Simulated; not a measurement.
# KCdCO3F (P-6m2): G0W0 on DFT+U starts

Aim: G0W0 for KCdCO3F (P-6m2) as the U on Cd d of the start is raised.

Main program and level: unnamed code; G0W0 on a series of starts, plane waves, PAW.

### 1. Starting point

Symmetry: P-6m2, No. 187, hexagonal system. Conventional cell: a = 5.132 Å, b = 5.132 Å, c = 4.432 Å, α = 90.00°, β = 90.00°, γ = 120.00°. K has 6 O at 2.78 Å and 3 F at 2.96 Å nearest. Nearest to Cd lie 2 F at 2.22 Å and 6 O at 2.57 Å. Nearest to C lie 3 O at 1.29 Å. Nearest to O lie 1 C at 1.29 Å and 2 Cd at 2.57 Å and 2 K at 2.78 Å. F has 2 Cd at 2.22 Å and 3 K at 2.96 Å nearest. Farther neighbours and most contacts between anions are not listed.

Geometry: measured cell, ions relaxed with PBE. The runs that relaxed it are not among those shown.

### 2. Start PBE

G0W0 replaces the xc potential by the self-energy, built once from these orbitals. Only a window of levels is corrected, while the sums run over the empty bands that the input names. This step takes PAW set soft_1 files.

This step: G0W0 on PBE, plane waves, PAW; PAW set soft_1.

input.yaml

```yaml
crystal:
  lattice:
    - [5.1324, 0.0, 0.0]
    - [-2.5662, 4.4447887824, 0.0]
    - [0.0, 0.0, 4.4324]
  atoms:
    - { symbol: K, position: [0.0, 0.0, 0.0] }
    - { symbol: Cd, position: [0.6666666667, 0.3333333333, 0.5] }
    - { symbol: C, position: [0.3333333333, 0.6666666667, 0.5] }
    - { symbol: O, position: [0.1878970915, 0.3757941831, 0.5] }
    - { symbol: O, position: [0.1878970915, 0.8121029085, 0.5] }
    - { symbol: O, position: [0.6242058169, 0.8121029085, 0.5] }
    - { symbol: F, position: [0.6666666667, 0.3333333333, 0.0] }
kpoints:
  mp_grid: { grid: [6, 6, 6] }
hamiltonian:
  xc: pbe
  pseudopotentials: { kind: paw, paw: { folder: soft_1 } }
scf:
  occupations: { method: fixed }
gw:
  n_empty_bands: 421
  ecut_chi: 150.0
  qp_bands: [v2, c2]
  qp_kpoints: band_edges
  screening: { model: contour_deformation }
```

Launch:

```
$ dft run input.yaml --threads 2 --pin off --max-ram 92160MiB --backend cuda --events-out ev --progress --plain --runs-dir out --devices 1 --max-vram 13GiB
```

Numbers of over 12 decimals in the logs are rounded to 6 here.

The program printed:

```text
GPUs: using 1 of 1 available (devices: 1).
Engine: dft, x86_64-unknown-linux-gnu
Pseudopotentials: kind: paw
Pseudopotential: K, paw, valence charge 9, recommended cutoff 420 eV (normal), soft_1/K.paw
Pseudopotential: Cd, paw, valence charge 20, recommended cutoff 420 eV (normal), soft_1/Cd.paw
Pseudopotential: C, paw, valence charge 4, recommended cutoff 420 eV (normal), soft_1/C.paw
Pseudopotential: O, paw, valence charge 6, recommended cutoff 420 eV (normal), soft_1/O.paw
Pseudopotential: F, paw, valence charge 7, recommended cutoff 420 eV (normal), soft_1/F.paw
Functional definition: PBE
  parameter kappa = 0.804
  parameter beta = 0.066725
  exchange = pbe_x(kappa = kappa, mu = beta*pi^2/3)
  correlation = pbe_c(beta = beta)
device memory: the entry about to start is reckoned to put 1.4 GiB on a device that reports 53.6 GiB free (of which the cap on the GPU budget leaves the run 13.0 GiB)
GPU FFT provider: cuFFT
GPU libraries: cuBLAS 13.8.2, cuFFT 12.4.0, cuSOLVER 12.3.4
Crystal: 7 atoms, lattice volume = 101.114 Å³
Basis set: ecut = 420 eV, 1977 PW (Γ)
Bands: 36, of which v1, the nominal top of the filled ones, is band 29 counted from 1 (28 counted from 0)
Symmetry: 12 space group operations
Space group: P-6m2 (ITA 187), of the structure as read, at distance tolerance 4.7e-5 Å
k-points: 28 of 216 (time reversal used)
Non-local potential: K, projectors of the file, l = 0: 3, l = 1: 2, l = 2: 2
Non-local potential: Cd, projectors of the file, l = 0: 3, l = 1: 2, l = 2: 2, l = 3: 1
Non-local potential: C, projectors of the file, l = 0: 2, l = 1: 2, l = 2: 1
Non-local potential: O, projectors of the file, l = 0: 2, l = 1: 2, l = 2: 1
Non-local potential: F, projectors of the file, l = 0: 2, l = 1: 2, l = 2: 1
PAW form: soft (Blöchl's): semilocal exchange-correlation on the pseudo side does not see the compensation charge
PAW one-centre angular grid: K, 110 points (default); XC on 64 Gauss nodes
PAW one-centre angular grid: Cd, 590 points (default); XC on 64 Gauss nodes
PAW one-centre angular grid: C, 110 points (default); XC on 64 Gauss nodes
PAW one-centre angular grid: O, 110 points (default); XC on 64 Gauss nodes
PAW one-centre angular grid: F, 110 points (default); XC on 64 Gauss nodes
Initial density: superposition of atomic densities (chi_scale 0.1, normalization cell, long waves kept (reshape's long-wave potential 0.01 eV rms))
Initial wavefunctions: pseudopotential atomic-orbital guess
GPU buffer pool allocated for 38880 grid points (all kernels)
GPU transforms: local potential and band sums: pruned to the plane-wave sphere, on 36×36×30
Functional: x = pbe(κ = 0.804, μ = 0.219515), c = pbe(β = 0.066725)
SCF iter   1: F=—  HF=-12562.628862 eV  |F-HF|=—  |Δ(HF+E_count)|=         —  Δρ=1.64e-1  dr2=2.55e1  ethr=3.10e-3  ⟨swp⟩=4.1  Hψ=3504  notcnv=0  defer=114
preconditioner: auto → Resta (q_TF=auto, 2.487 Å⁻¹)  ε∞=3.7  [insulator: Δε(μ)=0.637 eV  Ē_g=15.600 eV  n_scr=26 (ndim 8)  ℏωp=25.6 eV  f_vac=0.079  ε∞_Penn≈3.7]
SCF iter   2: F=—  HF=-12557.071763 eV  |F-HF|=—  |Δ(HF+E_count)|=    5.56e0  Δρ=8.03e-2  dr2=4.08e0  ethr=3.10e-3  ⟨swp⟩=4.0  Hψ=2621  notcnv=0  defer=117
SCF iter   3: F=—  HF=-12556.120511 eV  |F-HF|=—  |Δ(HF+E_count)|=   9.51e-1  Δρ=2.43e-2  dr2=6.93e-1  ethr=3.10e-3  ⟨swp⟩=2.2  Hψ=2023  notcnv=0  defer=93
SCF iter   4: F=—  HF=-12555.935177 eV  |F-HF|=—  |Δ(HF+E_count)|=   1.85e-1  Δρ=7.42e-3  dr2=9.44e-2  ethr=1.19e-3  ⟨swp⟩=2.0  Hψ=1864  notcnv=0  defer=139
SCF iter   5: F=—  HF=-12555.919315 eV  |F-HF|=—  |Δ(HF+E_count)|=   1.59e-2  Δρ=2.32e-3  dr2=8.61e-3  ethr=1.63e-4  ⟨swp⟩=2.1  Hψ=1563  notcnv=0  defer=140
SCF iter   6: F=—  HF=-12555.922882 eV  |F-HF|=—  |Δ(HF+E_count)|=   3.57e-3  Δρ=1.60e-3  dr2=2.05e-3  ethr=1.49e-5  ⟨swp⟩=2.8  Hψ=1923  notcnv=0  defer=140
[...]
SCF iter  11: F=-12555.923253 eV  HF=-12555.923253 eV  |F-HF|=2.65e-9  |Δ(HF+E_count)|=   3.91e-8  Δρ=3.67e-6  dr2=1.11e-8  ethr=1.72e-10  ⟨swp⟩=11.6  Hψ=4825  notcnv=0
SCF 1 converged in 11 iterations: F = -12555.923253 eV  dr2 = 1.11e-8
[...]
device memory: the entry about to start is reckoned to put 1.4 GiB (of the 1.5 GiB reckoned in all, the device holds 0.1 GiB already) on a device that reports 54.4 GiB free (of which the cap on the GPU budget leaves the run 12.9 GiB)
NSCF: frozen V_eff on 28 k-points, pencils in batches of 32, up to order 144
[...]
device memory: the entry about to start is reckoned to put 4.4 GiB on a device that reports 54.6 GiB free (of which the cap on the GPU budget leaves the run 13.0 GiB)
NSCF: frozen V_eff on 28 k-points
G₀W₀ screening: q 1/28
[... further progress lines ...]
SCF converged after 11 iterations
Free energy (F): -12555.923253 eV
Harris-Foulkes:  -12555.923253 eV  (|F-HF|=2.65e-9)
Internal energy: -12555.923253 eV  (E = F + TS)
E sigma→0 (E₀):  -12555.923253 eV
Fermi energy:    4.969568 eV
--- Per-component energies (eV) ---
  E_band       = -715.240743
  E_kinetic    = 1487.825629
  E_local      = -6573.573989  (includes V_loc(G=0)·N_el)
  E_nonlocal   = 404.219877
  E_hartree    = 2779.029636
  E_xc         = -629.109762
  E_vxc        = -789.785609  (∫ρ·V_xc dr)
  E_paw        = -5677.484195  (= ΣΔE_a)
  E_vpaw       = -801.990092  (= ΣTr[D̂ρ^β])
  E_aug_tail   = 0.003326  (compensation charges beyond the density's cutoff)
  E_ewald      = -4346.833774
  E_smearing   = -0.000000  (= −TS)
  E_closure    = -0.000000  (closes the sum)
  Σ components = -12555.923253   (vs F -12555.923253, Δ=0.00e0)
--- Band table (eV; the first three rows and the last of 28) ---
  k-point 0: bands = [... 25 lower, 3.2311, 3.5447, 3.5447, 4.9646, 6.8032, 10.8451, 11.3061, 13.8581, ... 3 higher]
  k-point 1: bands = [... 25 lower, 3.2036, 3.5613, 3.5613, 4.9657, 7.2197, 10.7089, 11.5014, 13.9305, ... 3 higher]
  k-point 2: bands = [... 25 lower, 3.1325, 3.5938, 3.5938, 4.9681, 8.2606, 10.4141, 11.6100, 14.0680, ... 3 higher]
  k-point 27: bands = [... 25 lower, 3.3977, 3.5725, 3.6552, 4.5261, 10.7431, 11.0632, 11.9604, 12.6008, ... 3 higher]
--- G₀W₀: contour deformation, 7 samples at zero and on the imaginary axis and 3 off it, 216 q-points, 421 empty bands' worth ---
  eigenvalues of the whole cell's RPA ε∞ on this k-mesh (on a slab, of 1 + 4πα/V) = 2.3371, 2.8781, 2.8781; static W/v taken at q = 0 is 0.372939
  bands read: the sum over 450 bands ends inside a degenerate multiplet in 3 slots, whose members it reads at an even weight; the widest, k=0: bands 450 to 451 (counted from 1) at 1/2 each
  gw.qp_kpoints: band_edges: 28 of 28 stored k-points solved, in 1 pass; an edge of the gap read off the rows below is read off those points alone
    ik  band        ε_KS         Σx   Σc(E_QP)       V_xc       Z   E_QP_lin       E_QP  E_QP is
     0    28      3.5447   -25.2188     4.2647   -19.6666  0.7508     2.2231     2.2572  root
     0    29      4.9646   -27.0646     4.5577   -21.3158  0.7524     3.7470     3.7736  root
     0    30      6.8032    -8.7475    -3.7418   -13.3310  0.8435     7.6506     7.6449  root
     0    31     10.8451   -11.2785    -4.3508   -17.3215  0.7859    12.5845    12.5373  root
     1    28      3.5613   -25.2700     4.2600   -19.7213  0.7513     2.2386     2.2726  root
     1    29      4.9657   -27.0679     4.5576   -21.3197  0.7524     3.7486     3.7752  root
     1    30      7.2197    -9.3903    -3.6895   -13.9724  0.8388     8.1191     8.1123  root
     1    31     10.7089   -10.9280    -4.2949   -16.8720  0.7907    12.4003    12.3580  root
     2    28      3.5938   -25.3626     4.2511   -19.8191  0.7522     2.2678     2.3014  root
     2    29      4.9681   -27.0741     4.5575   -21.3267  0.7525     3.7517     3.7782  root
     2    30      8.2606   -10.9912    -3.6413   -15.6653  0.8266     9.3043     9.2934  root
     2    31     10.4141   -10.1561    -4.2070   -15.9032  0.8003    11.9871    11.9542  root
     3    28      3.6097   -25.4051     4.2470   -19.8633  0.7526     2.2814     2.3149  root
     3    29      4.9696   -27.0769     4.5575   -21.3294  0.7525     3.7531     3.7796  root
[...]
26    31     10.9789   -11.4185    -4.2028   -17.3200  0.7853    12.7264    12.6776  root
    27    28      3.6552   -31.3731     4.7883   -25.2978  0.7627     2.3325     2.3682  root
    27    29      4.5261   -26.8518     4.4911   -21.1014  0.7530     3.2334     3.2669  root
    27    30     10.7431   -13.0234    -4.2240   -18.6644  0.7833    12.2017    12.1601  root
    27    31     11.0632   -11.9060    -4.2916   -17.9440  0.7792    12.8645    12.8096  root
```

It took 2 min on 1 × NVIDIA H100 80GB HBM3 (shared by 6 runs) with 2 threads of AMD EPYC 7R13 (Zen 3), shared host; peak memory 2.7 GiB.

In the SCF lines HF is the Harris–Foulkes energy and dr2 the Hartree energy of the density residual, in eV; the loop may stop once dr2 is under the threshold and the program's other checks hold. Hψ counts applications of the Hamiltonian.

Numbers from this step:

| Property | Result |
| --- | --- |
| bands summed | 450 |
| RPA ε∞ on this mesh (eigenvalues) | 2.337, 2.878, 2.878 |
| plane waves in the screening matrix | 405 |
| q-points in the mesh | 216 |
| G0W0 gap on the mesh | 3.865 eV |
| k of the valence top | 0, 0, -0.5 |
| k of the conduction bottom | 0, 0, 0 |
| starting gap on the mesh | 1.834 eV |
| Z at the valence top | 0.7525 |
| Z at the conduction bottom | 0.8435 |
| least direct G0W0 gap on the computed points | 3.871 eV |

The gap on the mesh goes from 1.83 eV to 3.87 eV, a correction of +2.03 eV. Between the two edge states, bare exchange in place of the xc potential would open the gap by 10.33 eV, and correlation takes back 8.30 eV.

### 3. Start PBE+U(Cd-d,3)

A Hubbard term shifts the chosen shell in the start, and with it the screening and the orbitals.

This step: G0W0 on PBE+U, plane waves, PAW; PAW set soft_1.

input.yaml, as its differences from that of step 2:

```diff
@@ -17,2 +17,5 @@
   xc: pbe
+  hubbard:
+    projectors: ortho-atomic
+    sites: [{ species: Cd, l: d, u_eff: 3.0 }]
   pseudopotentials: { kind: paw, paw: { folder: soft_1 } }
```

The program printed:

```text
GPUs: using 1 of 1 available (devices: 1).
[...]
GPU FFT provider: cuFFT
GPU libraries: cuBLAS 13.8.2, cuFFT 12.4.0, cuSOLVER 12.3.4
Crystal: 7 atoms, lattice volume = 101.114 Å³
Basis set: ecut = 420 eV, 1977 PW (Γ)
Bands: 36, of which v1, the nominal top of the filled ones, is band 29 counted from 1 (28 counted from 0)
[... 1 set-up line left out ...]
[...]
k-points: 28 of 216 (time reversal used)
[...]
GPU buffer pool allocated for 38880 grid points (all kernels)
[...]
SCF iter   1: F=—  HF=-12562.555579 eV  |F-HF|=—  |Δ(HF+E_count)|=         —  Δρ=1.63e-1  dr2=2.53e1  ethr=3.10e-3  ⟨swp⟩=4.0  Hψ=3503  notcnv=0  defer=113
[...]
SCF iter  10: F=-12555.908968 eV  HF=-12555.908968 eV  |F-HF|=6.63e-9  |Δ(HF+E_count)|=   1.76e-6  Δρ=7.95e-6  dr2=8.76e-8  ethr=1.72e-10  ⟨swp⟩=10.5  Hψ=5723  notcnv=0
SCF 1 converged in 10 iterations: F = -12555.908968 eV  dr2 = 8.76e-8
[...]
Occupation matrices written to <dir>
[...]
0    28      3.5428   -25.2187     4.2548   -19.6662  0.7519     2.2109     2.2451  root
     0    29      4.9622   -27.0649     4.5454   -21.3158  0.7537     3.7319     3.7585  root
     0    30      6.8032    -8.7401    -3.7289   -13.3289  0.8453     7.6689     7.6630  root
     0    31     10.8434   -11.2790    -4.3403   -17.3224  0.7869    12.5934    12.5465  root
     1    28      3.5595   -25.2709     4.2502   -19.7218  0.7523     2.2265     2.2605  root
     1    29      4.9633   -27.0681     4.5453   -21.3197  0.7537     3.7335     3.7601  root
     1    30      7.2180    -9.3658    -3.6790   -13.9569  0.8407     8.1371     8.1301  root
     1    31     10.7072   -10.9281    -4.2846   -16.8726  0.7917    12.4093    12.3671  root
[...]
27    28      3.5707   -25.2279     4.2095   -19.7082  0.7537     2.2260     2.2604  root
    27    29      4.4877   -26.6383     4.4722   -20.9180  0.7534     3.2071     3.2396  root
    27    30     10.7407   -13.0017    -4.2032   -18.6472  0.7858    12.2252    12.1830  root
    27    31     11.0612   -11.9040    -4.2814   -17.9427  0.7802    12.8731    12.8185  root
[key lines of the parts left out:]
SCF converged after 10 iterations
Free energy (F): -12555.908968 eV
Fermi energy:    4.967084 eV
```

Wall time 1.7 min (1 × NVIDIA H100 80GB HBM3 (shared by 6 runs) with 2 threads); peak memory 2.8 GiB.

Numbers from this step:

| Item | Value |
| --- | --- |
| bands summed | 450 |
| RPA ε∞ on this mesh (eigenvalues) | 2.316, 2.860, 2.860 |
| plane waves in the screening matrix | 405 |
| q-points in the mesh | 216 |
| G0W0 gap on the mesh | 3.899 eV |
| k of the valence top | 0, 0, -0.5 |
| k of the conduction bottom | 0, 0, 0 |
| starting gap on the mesh | 1.836 eV |
| Z at the valence top | 0.7538 |
| Z at the conduction bottom | 0.8453 |
| least direct G0W0 gap on the computed points | 3.905 eV |

Against the run with 6×6×6 mesh, 421 empty bands, screening to 150 eV, PAW set soft_1 files on PBE, the gap moves by +0.03 eV.

### 4. Start PBE+U(Cd-d,6)

input.yaml, as its differences from that of step 3:

```diff
@@ -19,3 +19,3 @@
     projectors: ortho-atomic
-    sites: [{ species: Cd, l: d, u_eff: 3.0 }]
+    sites: [{ species: Cd, l: d, u_eff: 6.0 }]
   pseudopotentials: { kind: paw, paw: { folder: soft_1 } }
```

The program printed:

```text
GPUs: using 1 of 1 available (devices: 1).
[...]
GPU FFT provider: cuFFT
GPU libraries: cuBLAS 13.8.2, cuFFT 12.4.0, cuSOLVER 12.3.4
Crystal: 7 atoms, lattice volume = 101.114 Å³
Basis set: ecut = 420 eV, 1977 PW (Γ)
Bands: 36, of which v1, the nominal top of the filled ones, is band 29 counted from 1 (28 counted from 0)
[... 1 set-up line left out ...]
[...]
k-points: 28 of 216 (time reversal used)
[...]
1    31     10.7057   -10.9282    -4.2767   -16.8732  0.7924    12.4161    12.3740  root
[...]
26    28      3.5714   -25.4111     4.2314   -19.8738  0.7540     2.2318     2.2655  root
    26    29      4.4750   -26.5919     4.4747   -20.8693  0.7538     3.1950     3.2271  root
    26    30     10.1168   -11.7845    -3.9934   -17.1020  0.8035    11.4706    11.4409  root
    26    31     10.9752   -11.4137    -4.1859   -17.3175  0.7870    12.7416    12.6931  root
[key lines of the parts left out:]
SCF converged after 10 iterations
Free energy (F): -12555.897024 eV
Fermi energy:    4.965087 eV
```

Wall time 2.3 min (1 × NVIDIA H100 80GB HBM3 (shared by 6 runs) with 2 threads); peak memory 2.7 GiB; 3.8 min of CPU time.

This step gave:

| Quantity | Value |
| --- | --- |
| bands summed | 450 |
| RPA ε∞ on this mesh (eigenvalues) | 2.300, 2.845, 2.845 |
| plane waves in the screening matrix | 405 |
| G0W0 gap on the mesh | 3.926 eV |
| k of the valence top | 0, 0, -0.5 |
| k of the conduction bottom | 0, 0, 0 |
| starting gap on the mesh | 1.838 eV |
| least direct G0W0 gap on the computed points | 3.932 eV |

Against the run with 6×6×6 mesh, 421 empty bands, screening to 150 eV, PAW set soft_1 files on PBE+U(Cd-d,3), the gap moves by +0.03 eV.

### 5. Start PBE+U(Cd-d,8)

input.yaml, as its differences from that of step 4:

```diff
@@ -19,3 +19,3 @@
     projectors: ortho-atomic
-    sites: [{ species: Cd, l: d, u_eff: 6.0 }]
+    sites: [{ species: Cd, l: d, u_eff: 8.0 }]
   pseudopotentials: { kind: paw, paw: { folder: soft_1 } }
```

The program printed:

```text
GPUs: using 1 of 1 available (devices: 1).
[...]
GPU FFT provider: cuFFT
GPU libraries: cuBLAS 13.8.2, cuFFT 12.4.0, cuSOLVER 12.3.4
Crystal: 7 atoms, lattice volume = 101.114 Å³
Basis set: ecut = 420 eV, 1977 PW (Γ)
Bands: 36, of which v1, the nominal top of the filled ones, is band 29 counted from 1 (28 counted from 0)
[... 1 set-up line left out ...]
[...]
k-points: 28 of 216 (time reversal used)
[...]
1    31     10.7049   -10.9282    -4.2723   -16.8734  0.7927    12.4199    12.3778  root
[...]
25    28      3.5509   -25.3334     4.2384   -19.7880  0.7535     2.2101     2.2440  root
    25    29      4.4858   -26.6664     4.4901   -20.9272  0.7539     3.2049     3.2368  root
    25    30      9.4671   -11.8247    -3.8115   -16.9082  0.8102    10.7616    10.7390  root
    25    31     10.8685   -10.5771    -4.1124   -16.3387  0.7961    12.5586    12.5176  root
[key lines of the parts left out:]
SCF converged after 10 iterations
Free energy (F): -12555.890060 eV
Fermi energy:    4.963985 eV
```

Wall time 2.3 min (1 × NVIDIA H100 80GB HBM3 (shared by 6 runs) with 2 threads); peak memory 2.7 GiB.

Numbers from this step:

| Quantity | Value |
| --- | --- |
| bands summed | 450 |
| RPA ε∞ on this mesh (eigenvalues) | 2.291, 2.837, 2.837 |
| plane waves in the screening matrix | 405 |
| G0W0 gap on the mesh | 3.942 eV |
| k of the valence top | 0, 0, -0.5 |
| k of the conduction bottom | 0, 0, 0 |
| starting gap on the mesh | 1.839 eV |
| least direct G0W0 gap on the computed points | 3.948 eV |

Against the run with 6×6×6 mesh, 421 empty bands, screening to 150 eV, PAW set soft_1 files on PBE+U(Cd-d,6), the gap moves by +0.016 eV.

### 6. The series

All with 6×6×6 mesh, 421 empty bands, screening to 150 eV, PAW set soft_1 files. Times are wall times on 1 × NVIDIA H100 80GB HBM3 (shared by 6 runs) with 2 threads of AMD EPYC 7R13 (Zen 3), shared host, good to a factor of about two.

| U on Cd d (eV) | starting gap (eV) | G0W0 gap (eV) | shift (eV) | mean RPA ε∞ | time |
| --- | --- | --- | --- | --- | --- |
| 0 | 1.83 | 3.87 | +2.03 | 2.70 | 2 min |
| 3 | 1.84 | 3.90 | +2.06 | 2.68 | 1.7 min |
| 6 | 1.84 | 3.93 | +2.09 | 2.66 | 2.3 min |
| 8 | 1.84 | 3.94 | +2.10 | 2.66 | 2.3 min |

### 7. Results

| Quantity | Value |
| --- | --- |
| PBE | start 1.83 eV, G0W0 3.87 eV |
| PBE+U(Cd-d,3) | start 1.84 eV, G0W0 3.90 eV |
| PBE+U(Cd-d,6) | start 1.84 eV, G0W0 3.93 eV |
| PBE+U(Cd-d,8) | start 1.84 eV, G0W0 3.94 eV |
| known limits | not at the basis limit; d shell near the gap, gap tends to lie low; no spin-orbit coupling |

In words: From 0 to 8 eV the starting gap changes by +0.01 eV and the G0W0 gap by +0.08 eV, while the mean ε∞ goes from 2.70 to 2.66. The correction stays positive over the whole series, so no start here reproduces itself. Bands and cutoff are finite, so the gap is not at the basis limit. The miss can reach some tenths of an eV and take either sign; the mesh is an error of its own. A d shell, filled or nearly so, lies near the gap. One-shot GW converges very slowly in bands there, not always from below, and on a semilocal start the gap tends to come out low; starts rich in exact exchange can overshoot instead. The many-body steps are scalar-relativistic: spin-orbit coupling is not in them.

[Paths, hosts, dates, memory and timing lines, banners, echoed tables and standing remarks are left out of the program output.]

[Logs are printed without paths, hosts, clocks, repeated set-up lines and the standing remarks that a program may print on its own settings, such as how far it seeks lower states.]

[Runs of the session that timed out or met a known fault of the program may be left out.]

[Cells called generated may have been cut or substituted from an entry of the Crystallography Open Database or the Materials Project.]

[Hosts, paths, dates, database ids (printed as entryN), source tags and the programs' standing remarks are cut or masked in the printed files.]
